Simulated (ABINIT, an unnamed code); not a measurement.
# Sr2TaGaO6 (I4/m): G0W0 on several meshes in ABINIT, part 2 of 2

Wanted: mesh dependence and cost of G0W0 for Sr2TaGaO6 (I4/m).

ABINIT 10.8.3; LDA and many-body steps on it, plane waves. Known limits of the many-body steps: not at the basis limit; no spin-orbit coupling; coarse k mesh.

So far. Step 4 (2×2×2): The gap on the mesh goes from 3.98 eV to 5.55 eV, a correction of +1.57 eV. Step 5 (Empty states on the mesh, 4×4×4 mesh, 145 bands): On this mesh the gap is 3.980 eV.

## (7) 4×4×4

This step: G0W0 on LDA, plane waves, norm-conserving pseudopotentials.

Contents of run.abi:

```
acell 3*1.0 Angstrom
rprim 
  -2.787695000000 2.787695000000 3.947450000000
  2.787695000000 -2.787695000000 3.947450000000
  2.787695000000 2.787695000000 -3.947450000000
ntypat 4
znucl 38 73 31 8
natom 10
typat 1 1 2 3 4 4 4 4 4 4
xred 
  0.750000000000 0.250000000000 0.500000000000
  0.250000000000 0.750000000000 0.500000000000
  0.500000000000 0.500000000000 0.000000000000
  0.000000000000 0.000000000000 0.000000000000
  0.249900000000 0.249900000000 0.000000000000
  0.750100000000 0.750100000000 0.000000000000
  0.232700000000 0.267100000000 0.499800000000
  0.267100000000 0.767300000000 0.034400000000
  0.767300000000 0.732900000000 0.500200000000
  0.732900000000 0.232700000000 0.965600000000
pp_dirpath "pseudos"
pseudos "Sr.upf, Ta.upf, Ga.upf, O.upf"
ecut 62
ngkpt 4 4 4
nshiftk 1
shiftk 0 0 0
kptopt 1
chksymbreak 0
istwfk *1
occopt 1
irdwfk 1
optdriver 4
nband 133
gwcalctyp 0
ecutsigx 62
symsigma 1
nkptgw 1
kptgw 
  0.0000000000 0.0000000000 0.0000000000
bdgw 
  51 54
ecuteps 4.2
irdscr 1
ppmodel 1
indata_prefix "in"
outdata_prefix "out"
tmpdata_prefix "tmp"
gwmem 10
```

Started as:

```sh
$ OMP_NUM_THREADS=1 mpirun -n 16 abinit run.abi > log
```

Numbers of over 12 decimals in the logs are rounded to 6 here.

The program printed:

```text
.Version 10.8.3 of ABINIT. v10.8.2 released Aug 2026.

 Symmetries : space group I4/m (# 87); Bravais tI (body-center tetrag.)
[... echo of the input left out ...]
== DATASET  1 ==================================================================
-   mpi_nproc: 16, omp_nthreads: 1 (-1 if OMP is not activated)

--- !DatasetInfo
iteration_state: {dtset: 1, }
dimensions: {natom: 10, nkpt: 14, mband: 133, nsppol: 1, nspinor: 1, nspden: 1, mpw: 19372, }
cutoff_energies: {ecut:  62.0, pawecutdg:  -1.0, }
electrons: {nelect:   1.04000000E+02, charge:   0.00000000E+00, occopt:   1.00000000E+00, tsmear:   1.00000000E-02, }

 SIGMA: Calculation of the GW corrections

 Based on a program developped by R.W. Godby, V. Olevano, G. Onida, and L. Reining.
 Incorporated in ABINIT by V. Olevano, G.-M. Rignanese, and M. Torrent.
.Using double precision arithmetic ; gwpc =  8

[... cell and pseudopotentials left out ...]
--------------------------------------------------------------------------------

 ==== K-mesh for the wavefunctions ====
 Number of points in the irreducible wedge :    14
[... list of points left out ...]
 Together with  8 symmetry operations and time-reversal symmetry
 yields    64 points in the full Brillouin Zone.

 ==== Q-mesh for screening function ====
 Number of points in the irreducible wedge :    14
[... list of points left out ...]
 Together with  8 symmetry operations and time-reversal symmetry
 yields    64 points in the full Brillouin Zone.

 vcoul_init : cutoff-mode = AUXILIARY_FUNCTION
 q-points for optical limit:   1
     1)      0.000010    0.000020    0.000030
 setmesh: FFT mesh size selected  =   120x  120x  120
          total number of points  =      1728000

 Number of electrons calculated from density =  104.0000; Expected =  104.0000
[...]
number of k-points in IBZ                          14
 number of q-points in IBZ                          14
 number of symmetry operations                       8
 number of k-points in BZ                           64
 number of q-points in BZ                           64
 number of frequencies for dSigma/dE                 9
 frequency step for dSigma/dE [eV]                0.25
 number of omega for Sigma on real axis              0
 max omega for Sigma on real axis  [eV]           0.00
 zcut for avoiding poles [eV]                     0.10

 EPSILON^-1 parameters (SCR file):
 dimension of the eps^-1 matrix on file            331
 dimension of the eps^-1 matrix used               331
 number of plane-waves for wavefunctions         19339
 number of bands                                   133
 number of q-points in IBZ                          14
 number of frequencies                               2
 number of real frequencies                          1
 number of imag frequencies                          1

 matrix elements of self-energy operator (all in [eV])

 Perturbative Calculation

--- !SelfEnergy_ee
iteration_state: {dtset: 1, }
kpoint     : [   0.000,    0.000,    0.000, ]
spin       : 1
KS_gap     :    3.980
QP_gap     :    5.631
Delta_QP_KS:    1.651
data: !SigmaeeData |
     Band     E0 <VxcDFT>   SigX SigC(E0)      Z dSigC/dE  Sig(E)    E-E0       E
       51   6.480 -19.889 -25.173   5.068   0.789  -0.267 -20.059  -0.170   6.309
       52   6.480 -19.889 -25.173   5.068   0.789  -0.267 -20.059  -0.170   6.309
       53  10.460 -17.229 -12.503  -2.950   0.834  -0.200 -15.748   1.480  11.940
       54  10.460 -17.229 -12.503  -2.950   0.834  -0.200 -15.748   1.480  11.941

== END DATASET(S) ==============================================================
================================================================================

 -outvars: echo values of variables after computation  --------
           etotal      0.0000000000E+00
            nband         133
             nkpt          14
          spgroup          87
 [... the other variables as echoed above ...]

 Calculation completed.
```

This step gave:

| Quantity | Value |
| --- | --- |
| G0W0 gap on the points computed | 5.631 eV |
| starting gap on the mesh | 3.980 eV |
| k of the valence top | 0, 0, 0 |
| k of the conduction bottom | 0, 0, 0 |
| Z at the valence top | 0.789 |
| Z at the conduction bottom | 0.834 |
| least direct G0W0 gap on the computed points | 5.631 eV |

Against G0W0 in ABINIT (2×2×2 mesh, 133 bands, screening to 114.3 eV, Godby-Needs plasmon pole), the gap moves by +0.085 eV.

## (8) Side by side

| run | mesh | bands | screening cutoff (eV) | DFT gap (eV) | gap on the mesh (eV) | direct (eV) | ε∞ used |
| --- | --- | --- | --- | --- | --- | --- | --- |
| 2×2×2 | 2×2×2 | 133 | 114.3 | 3.980 | 5.546 | 5.546 | 4.99 |
| 4×4×4 | 4×4×4 | 133 | 114.3 | 3.980 | 5.631 | 5.631 | 4.38 |

## (9) Outcome

```
2×2×2        : 5.546 eV
4×4×4        : 5.631 eV
known limits : not at the basis limit; no spin-orbit coupling; coarse k mesh
```

4×4×4: +0.085 eV against 2×2×2. Bands and cutoff are finite, so the gap is not at the basis limit. The miss can reach some tenths of an eV and take either sign; the mesh is an error of its own. In the G0W0 runs levels were corrected at 1 k point alone, so a gap called «on the mesh» is the least over those, and an edge elsewhere would be missed. The 2×2×2 mesh is coarse for this cell, which bears on the long-range parts of exchange and screening. The many-body steps are scalar-relativistic: spin-orbit coupling is not in them.

[Paths, hosts, dates, memory and timing lines, banners, echoed tables and standing remarks are left out of the program output.]

[Logs are printed without paths, hosts, clocks, repeated set-up lines and the standing remarks that a program may print on its own settings, such as how far it seeks lower states.]

[Runs of the session that timed out or met a known fault of the program may be left out.]

[Hosts, paths, dates, database ids (printed as entryN), source tags and the programs' standing remarks are cut or masked in the printed files.]

[G0W0 gaps are taken among the corrected bands and points alone; a level outside them can change the order at an edge.]

[Where the unnamed code stands beside ABINIT at settings called matched, ABINIT's density can come from a denser mesh and the files from another edition; pairs whose starting gaps differed by over 0.03 eV were left out, so agreement reads better than it is.]
